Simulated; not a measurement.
**CaSi2 (R-3m): phonons and vibrational spectra**

Aim: the vibrations of CaSi2 (R-3m), their spectra, and whether the structure is stable.

Main program and level: unnamed code; DFT PBEsol, scalar-relativistic, plane waves, PAW.

**1. The starting structure**

The structure is trigonal, space group R-3m (No. 166). The conventional cell has a = 3.838 Å, b = 3.838 Å, c = 15.836 Å, α = 90.00°, β = 90.00°, γ = 120.00°. Nearest to Ca lie 8 Si at 3.10 to 3.12 Å. Si has 3 Si at 2.41 Å and 4 Ca at 3.10 to 3.12 Å nearest. Farther neighbours are not listed.

**2. Bringing the structure to rest**

Harmonic phonons are second derivatives at a point where the forces vanish, and they are wanted at zero stress, so atoms and cell are relaxed first.

Contents of input.yaml:

```yaml
crystal:
  lattice:
    - [1.9191307342, 1.108010646, 5.2785132902]
    - [-1.9191307342, 1.108010646, 5.2785132902]
    - [0.0, -2.216021292, 5.2785132902]
  atoms:
    - { symbol: Ca, position: [0.0, 0.0, 0.0] }
    - { symbol: Si, position: [0.80316045, 0.80316045, 0.80316045] }
    - { symbol: Si, position: [0.19683955, 0.19683955, 0.19683955] }
kpoints:
  mp_grid: { grid: [15, 15, 15] }
hamiltonian:
  xc: pbesol
scf:
  occupations: { method: gaussian, width: 0.1 }
output:
  forces: true
  stress: true
  eigenvalues: true
relax:
  adjacent_minimum: "off"
  f_tol: 0.005
  max_steps: 80
  cell: { stress_tol: 0.05 }
```

The run is started by

```sh
dft run input.yaml --threads 4 --pin off --max-ram 14336MiB --backend cpu --events-out ev --progress --plain --runs-dir out
```

Numbers of over 12 decimals in the logs are rounded to 6 here.

Log:

```text
basis.fft_grid_basis auto: the FFT boxes are laid along the combinations [[1, 0, -1], [0, 1, -1], [0, 0, 1]] of the cell's own vectors, 3.838, 3.838 and 5.725 Å long. The dense box has 27×27×40 points. Along the cell's own vectors, as sized, it would have 40×40×40, 2.19 times as many. Of the 12 symmetry operations that the crystal satisfies within crystal.symmetry.tolerance (time reversal apart; of a slab, those that [...]
Engine: dft, aarch64-unknown-linux-gnu
Pseudopotentials: kind: paw
Pseudopotential: Ca, paw, valence charge 10, recommended cutoff 420 eV (normal), Ca.paw
Pseudopotential: Si, paw, valence charge 4, recommended cutoff 420 eV (normal), Si.paw
Functional definition: PBEsol
  exchange = pbesol_x
  correlation = pbesol_c
Crystal: 3 atoms, lattice volume = 67.346 Å³
Basis set: ecut = 420 eV, 1325 PW (Γ), FFT grids on a1−a3, a2−a3, a3, exchange–correlation on 54×54×80 points (8 copies of the dense FFT grid, shifted against one another)
Bands: 13, of which v1, the nominal top of the filled ones, is band 9 counted from 1 (8 counted from 0)
Symmetry: 12 space group operations
Space group: R-3m (ITA 166), of the structure as read, at distance tolerance 4.1e-5 Å
k-points: 344 of 3375
Non-local potential: Ca, projectors of the file, l = 0: 3, l = 1: 2, l = 2: 2
Non-local potential: Si, projectors of the file, l = 0: 2, l = 1: 2, l = 2: 2
PAW form: soft (Blöchl's): semilocal exchange-correlation on the pseudo side does not see the compensation charge
PAW frozen core: Ca, regenerated for the run's functional, and the local potential with it (the file was generated under x = pbe(κ = 0.804, μ = 0.219515), c = pbe(β = 0.066725))
PAW frozen core: Si, regenerated for the run's functional, and the local potential with it (the file was generated under x = pbe(κ = 0.804, μ = 0.219515), c = pbe(β = 0.066725))
PAW one-centre angular grid: Ca, 110 points (default); XC on 64 Gauss nodes
PAW one-centre angular grid: Si, 110 points (default); XC on 64 Gauss nodes
Initial density: superposition of atomic densities (neutral atoms: chi_scale 0, normalization atom), corrected by the library's trained network
Initial wavefunctions: pseudopotential atomic-orbital guess
Functional: x = pbesol(κ = 0.804, μ = 0.123457), c = pbesol(β = 0.046)
SCF iter   1: F=—  HF=-3037.961270 eV  |F-HF|=—  |Δ(HF+E_count)|=         —  Δρ=2.48e-3  dr2=3.71e-3  ethr=1.77e-3  ⟨swp⟩=7.1  Hψ=32413  notcnv=0
preconditioner: auto → Kerker (q_TF=auto, 2.190 Å⁻¹)  [metal: Δε(μ)=0.002 eV  Ē_g=6.843 eV  σ=0.100 eV  W_gap=0.01  n_scr=14 (ndim 8)  ℏωp=14.3 eV  f_vac=0.000  D(μ)=0.84/eV (n_scr^D=2)]
SCF iter   2: F=—  HF=-3037.960979 eV  |F-HF|=—  |Δ(HF+E_count)|=   2.91e-4  Δρ=1.47e-3  dr2=1.42e-3  ethr=2.06e-5  ⟨swp⟩=2.2  Hψ=8720  notcnv=0
SCF iter   3: F=—  HF=-3037.960829 eV  |F-HF|=—  |Δ(HF+E_count)|=   1.50e-4  Δρ=2.47e-4  dr2=7.30e-5  ethr=7.91e-6  ⟨swp⟩=2.2  Hψ=7293  notcnv=0
SCF iter   4: F=—  HF=-3037.960827 eV  |F-HF|=—  |Δ(HF+E_count)|=   1.77e-6  Δρ=9.75e-5  dr2=1.80e-5  ethr=4.05e-7  ⟨swp⟩=2.0  Hψ=6687  notcnv=0
SCF iter   5: F=—  HF=-3037.960825 eV  |F-HF|=—  |Δ(HF+E_count)|=   1.87e-6  Δρ=2.03e-5  dr2=8.38e-7  ethr=9.99e-8  ⟨swp⟩=2.0  Hψ=5491  notcnv=0
SCF iter   6: F=-3037.960825 eV  HF=-3037.960825 eV  |F-HF|=3.04e-8  |Δ(HF+E_count)|=   1.01e-7  Δρ=5.44e-6  dr2=5.42e-8  ethr=5.56e-10  ⟨swp⟩=3.4  Hψ=18979  notcnv=0
SCF 1 converged in 6 iterations: F = -3037.960825 eV  dr2 = 5.42e-8
  greatest PAW one-centre occupation: 0.995 electrons in one spin orbital (limit 2), on the Ca atom at site 0 (counted from 0), in its partial waves of l = 0
relax step   1: F+E_penalty+E_count = -3037.96082524 eV  Δ(F+E_penalty+E_count) = +0.000e0 eV  max|allowed force component| = 9.659e-2 eV/Å  Δτ_max = 0.0000 Å  P = -1.500 GPa  Ω = 67.346 Å³  (6 SCF iters, dr2 threshold 1.00e-7 eV, accepted)
Crystal: 3 atoms, lattice volume = 65.204 Å³
Basis set: ecut = 420 eV, 1253 PW (Γ), FFT grids on a1−a3, a2−a3, a3, exchange–correlation on 54×54×80 points (8 copies of the dense FFT grid, shifted against one another)
Initial density: handed on by an earlier stage of this run
Initial wavefunctions: those handed on with the density
iter 1 solved again at ethr=1.34e-5 eV; its pass at ethr=3.10e-3 eV (dr2=2.40e-3 eV) is discarded
SCF iter   1: F=—  HF=-3037.969978 eV  |F-HF|=—  |Δ(HF+E_count)|=         —  Δρ=1.28e-3  dr2=2.50e-3  ethr=1.34e-5  ⟨swp⟩=1.9  Hψ=33841  notcnv=0
preconditioner: auto → Kerker (q_TF=auto, 2.202 Å⁻¹)  [metal: Δε(μ)=0.016 eV  Ē_g=6.898 eV  σ=0.100 eV  W_gap=0.09  n_scr=14 (ndim 8)  ℏωp=14.5 eV  f_vac=0.000  D(μ)=0.79/eV (n_scr^D=2)]
SCF iter   2: F=—  HF=-3037.969540 eV  |F-HF|=—  |Δ(HF+E_count)|=   4.38e-4  Δρ=8.29e-4  dr2=1.08e-3  ethr=1.34e-5  ⟨swp⟩=1.0  Hψ=4478  notcnv=0
SCF iter   3: F=—  HF=-3037.969244 eV  |F-HF|=—  |Δ(HF+E_count)|=   2.96e-4  Δρ=1.65e-4  dr2=4.14e-5  ethr=6.02e-6  ⟨swp⟩=2.1  Hψ=5541  notcnv=0
SCF iter   4: F=—  HF=-3037.969236 eV  |F-HF|=—  |Δ(HF+E_count)|=   8.44e-6  Δρ=5.39e-5  dr2=2.81e-6  ethr=2.30e-7  ⟨swp⟩=2.5  Hψ=6160  notcnv=0
SCF iter   5: F=-3037.969236 eV  HF=-3037.969236 eV  |F-HF|=1.58e-8  |Δ(HF+E_count)|=   2.50e-7  Δρ=7.88e-6  dr2=4.46e-8  ethr=1.67e-9  ⟨swp⟩=6.5  Hψ=23346  notcnv=0
SCF 2 converged in 5 iterations: F = -3037.969236 eV  dr2 = 4.46e-8
relax step   2: F+E_penalty+E_count = -3037.96923584 eV  Δ(F+E_penalty+E_count) = -8.411e-3 eV  max|allowed force component| = 1.060e-1 eV/Å  Δτ_max = 0.0226 Å  P = +0.320 GPa  Ω = 65.204 Å³  energy of the carried Pulay correction = +2.153e-4 eV  (5 SCF iters, dr2 threshold 3.00e-7 eV, accepted)
Crystal: 3 atoms, lattice volume = 65.680 Å³
Basis set: ecut = 420 eV, 1271 PW (Γ), FFT grids on a1−a3, a2−a3, a3, exchange–correlation on 54×54×80 points (8 copies of the dense FFT grid, shifted against one another)
iter 1 solved again at ethr=6.49e-7 eV; its pass at ethr=3.10e-3 eV (dr2=1.17e-4 eV) is discarded
SCF iter   1: F=—  HF=-3037.970582 eV  |F-HF|=—  |Δ(HF+E_count)|=         —  Δρ=3.45e-4  dr2=1.22e-4  ethr=6.49e-7  ⟨swp⟩=2.2  Hψ=34146  notcnv=0
preconditioner: auto → Kerker (q_TF=auto, 2.199 Å⁻¹)  [metal: Δε(μ)=0.002 eV  Ē_g=6.912 eV  σ=0.100 eV  W_gap=0.01  n_scr=14 (ndim 8)  ℏωp=14.5 eV  f_vac=0.000  D(μ)=0.82/eV (n_scr^D=2)]
SCF iter   2: F=—  HF=-3037.970561 eV  |F-HF|=—  |Δ(HF+E_count)|=   2.15e-5  Δρ=2.13e-4  dr2=4.78e-5  ethr=6.49e-7  ⟨swp⟩=1.0  Hψ=4482  notcnv=0
SCF iter   3: F=—  HF=-3037.970551 eV  |F-HF|=—  |Δ(HF+E_count)|=   1.01e-5  Δρ=3.41e-5  dr2=1.90e-6  ethr=2.65e-7  ⟨swp⟩=2.0  Hψ=5087  notcnv=0
SCF iter   4: F=-3037.970550 eV  HF=-3037.970550 eV  |F-HF|=2.60e-8  |Δ(HF+E_count)|=   3.00e-7  Δρ=1.33e-5  dr2=1.87e-7  ethr=1.67e-9  ⟨swp⟩=5.3  Hψ=21977  notcnv=0
SCF 3 converged in 4 iterations: F = -3037.970550 eV  dr2 = 1.87e-7
relax step   3: F+E_penalty+E_count = -3037.97055031 eV  Δ(F+E_penalty+E_count) = -1.314e-3 eV  max|allowed force component| = 1.354e-2 eV/Å  Δτ_max = 0.0080 Å  P = -0.069 GPa  Ω = 65.680 Å³  energy of the carried Pulay correction = +1.668e-4 eV  (4 SCF iters, dr2 threshold 3.00e-7 eV, accepted)
[...]
relax step   4: F+E_penalty+E_count = -3037.97057552 eV  Δ(F+E_penalty+E_count) = -2.521e-5 eV  max|allowed force component| = 5.407e-3 eV/Å  Δτ_max = 0.0005 Å  P = -0.026 GPa  Ω = 65.647 Å³  energy of the carried Pulay correction = +1.702e-4 eV  (3 SCF iters, dr2 threshold 1.70e-8 eV, accepted)
[...]
relax step   5: F+E_penalty+E_count = -3037.97058142 eV  Δ(F+E_penalty+E_count) = -5.905e-6 eV  max|allowed force component| = 6.875e-5 eV/Å  Δτ_max = 0.0004 Å  P = +0.000 GPa  Ω = 65.627 Å³  energy of the carried Pulay correction = +1.722e-4 eV  (4 SCF iters, dr2 threshold 1.83e-9 eV, accepted)
Initial wavefunctions: pseudopotential atomic-orbital guess (no wavefunctions were taken with the density)
iter 1 solved again at ethr=5.11e-7 eV; its pass at ethr=3.10e-3 eV (dr2=9.20e-5 eV) is discarded
SCF iter   1: F=—  HF=-3037.970439 eV  |F-HF|=—  |Δ(HF+E_count)|=         —  Δρ=1.27e-5  dr2=9.95e-9  ethr=5.11e-7  ⟨swp⟩=3.0  Hψ=43620  notcnv=0
eigensolver tolerance schedule: the retry pair's looser diagonalisation over-reported the residual by 9251.44 of it (diagonalisation noise at an unbounded share of the residual, at the tolerance the schedule requests for it); recorded, not acted on — ethr = c·dr2/N_el stays at c = 1.0e-1
SCF iter   2: F=—  HF=-3037.970435 eV  |F-HF|=—  |Δ(HF+E_count)|=   4.37e-6  Δρ=6.64e-6  dr2=2.91e-9  ethr=5.53e-11  ⟨swp⟩=2.8  Hψ=8668  notcnv=0
SCF iter   3: F=—  HF=-3037.970435 eV  |F-HF|=—  |Δ(HF+E_count)|=   2.06e-8  Δρ=2.46e-7  dr2=4.79e-11  ethr=1.62e-11  ⟨swp⟩=2.0  Hψ=6199  notcnv=0
SCF iter   4: F=-3037.970435 eV  HF=-3037.970435 eV  |F-HF|=3.18e-12  |Δ(HF+E_count)|=  6.82e-12  Δρ=1.06e-7  dr2=1.18e-11  ethr=1.00e-12  ⟨swp⟩=5.6  Hψ=21276  notcnv=0
SCF 6 converged in 4 iterations: F = -3037.970435 eV  dr2 = 1.18e-11
relax step   6: F+E_penalty+E_count = -3037.97043477 eV  Δ(F+E_penalty+E_count) = +1.467e-4 eV  max|allowed force component| = 1.433e-4 eV/Å  Δτ_max = 0.0000 Å  P = -0.004 GPa  Ω = 65.627 Å³  stress off target by 4.67e-3 GPa  SCF on the basis re-selected at this cell (its energy is not comparable with the rows above)  (4 SCF iters)
basis re-selected at this cell: Δ(F+E_penalty+E_count) = +1.467e-4 eV, ΔP = -0.004 GPa vs the last step (what re-selecting the basis moved, of the pressure what is left beyond the Pulay correction that the steps carried, after the strain that the cell walked since its last selection, with what the two solves' SCF thresholds leave and, on support functions, any second-order correction that the steps lacked; it is no m [...]
SCF converged after 4 iterations
Free energy (F): -3037.970435 eV
Harris-Foulkes:  -3037.970435 eV  (|F-HF|=3.18e-12)
Internal energy: -3037.966313 eV  (E = F + TS)
E sigma→0 (E₀):  -3037.968374 eV
Entropy (-TS):   -0.004122 eV (-1.374 meV/atom)
Fermi energy:    7.487506 eV
--- Per-component energies (eV) ---
  E_band       = -123.222165
  E_kinetic    = 359.179416
  E_local      = -830.696381  (includes V_loc(G=0)·N_el)
  E_nonlocal   = 116.639197
  E_hartree    = 282.951205
  E_xc         = -245.687471
  E_vxc        = -264.646169  (∫ρ·V_xc dr)
  E_paw        = -1834.506356  (= ΣΔE_a)
  E_vpaw       = -69.600605  (= ΣTr[D̂ρ^β])
  E_aug_tail   = 0.000006  (compensation charges beyond the density's cutoff)
  E_ewald      = -886.027844
  E_core_change = 0.181916  (= ΣΔE_core)
  E_smearing   = -0.004122  (= −TS)
  E_closure    = 0.000000  (closes the sum)
  Σ components = -3037.970435   (vs F -3037.970435, Δ=0.00e0)
--- Forces (eV/Å), atoms counted from 1 ---
  atom   1  Ca    -0.00000000     0.00000000    -0.00000000
  atom   2  Si     0.00000000    -0.00000000    -0.00014326
  atom   3  Si    -0.00000000     0.00000000     0.00014326
  max |Σ_I F_I| component: 1.85e-17 eV/Å
--- Stress (GPa, compression-positive) ---
       -0.004133      -0.000000      -0.000000
        0.000000      -0.004133      -0.000000
       -0.000000      -0.000000      -0.004667
  P = ⅓ Tr σ = -0.0043 GPa (-0.043 kbar)
--- Band table (eV; the first three rows and the last of 344) ---
  k-point 0: bands = [... 5 lower, 3.2172, 5.0535, 6.5443, 6.5443, 9.5779, 10.4682, 10.4682, 10.4768]
  k-point 1: bands = [... 5 lower, 3.2083, 5.1327, 6.1527, 6.4443, 9.8467, 10.2518, 10.2703, 10.5363]
  k-point 2: bands = [... 5 lower, 3.1680, 5.3084, 5.3981, 6.1928, 9.6430, 10.0095, 10.2715, 11.0872]
  k-point 343: bands = [... 5 lower, 1.6035, 6.3008, 6.7630, 8.1839, 8.6525, 9.3319, 9.3381, 10.6528]
--- Relaxed structure (5 steps of the walk, 5 accepted, 1 SCFs on fresh bases) ---
  F+E_penalty+E_count = -3037.97043477 eV   max|allowed force component| = 1.433e-4 eV/Å   (the final SCF, on the basis selected at the relaxed cell)
  cell:  # Å, volume = 65.6273 Å³
    - [1.904517, 1.099573, 5.223051]
    - [-1.904517, 1.099573, 5.223051]
    - [0, -2.199147, 5.223051]
  atoms:
    - { symbol: Ca, position: [0, 0, 0] }
    - { symbol: Si, position: [0.802299, 0.802299, 0.802299] }
    - { symbol: Si, position: [0.197701, 0.197701, 0.197701] }
```

The job ended after 25 s (4 threads of Arm Neoverse V1, shared host; peak memory 0.58 GiB; 98 s of CPU time).

Relaxation path:

| step | energy less that of the first step (eV) | largest force component (eV/Å) | pressure (GPa) | volume (Å³) |
| --- | --- | --- | --- | --- |
| 1 | 0.0000 | 0.0966 | -1.50 | 67.35 |
| 2 | -0.0084 | 0.1060 | 0.32 | 65.20 |
| 3 | -0.0097 | 0.0135 | -0.07 | 65.68 |
| 4 | -0.0098 | 0.0054 | -0.03 | 65.65 |
| 5 | -0.0098 | 0.0001 | 0.00 | 65.63 |
| 6* | -0.0096 | 0.0001 | 0.00 | 65.63 |

Relaxation steps marked * repeat the geometry before them on a plane-wave basis chosen anew for their cell, so energy and pressure can jump there.

The run keeps the 12 symmetry operations that it works with, so distortions that break them were not tested.

| conventional cell, symmetrised | before | after | change |
| --- | --- | --- | --- |
| a (Å) | 3.838 | 3.809 | -0.8 % |
| b (Å) | 3.838 | 3.809 | -0.8 % |
| c (Å) | 15.836 | 15.669 | -1.1 % |
| volume (Å³/atom) | 22.45 | 21.88 | -2.6 % |

The atoms that moved most (Å, as changes of fractional coordinates times the final cell):

| atom | dx | dy | dz | length |
| --- | --- | --- | --- | --- |
| Si2 | 0.000 | 0.000 | -0.014 | 0.014 |
| Si3 | 0.000 | 0.000 | 0.014 | 0.014 |

The relaxed structure:

```xyz
3
Lattice="1.9045 1.0996 5.2231 -1.9045 1.0996 5.2231 0.0000 -2.1991 5.2231" Properties=species:S:1:pos:R:3 pbc="T T T"
Ca    0.0000    0.0000    0.0000
Si    0.0000    0.0000   12.5713
Si    0.0000    0.0000    3.0978
```

Numbers from this step:

```
pressure          : -0.004311 GPa
volume per atom   : 21.88 Å³
gap on the k-mesh : 0 eV
```

In this step the volume went from 22.45 to 21.88 Å³/atom.

[end of part 1 of 2]

[Logs are printed without paths, hosts, clocks, repeated set-up lines and the standing remarks that a program may print on its own settings, such as how far it seeks lower states.]

[Hosts, paths, dates, database ids (printed as entryN), source tags and the programs' standing remarks are cut or masked in the printed files.]
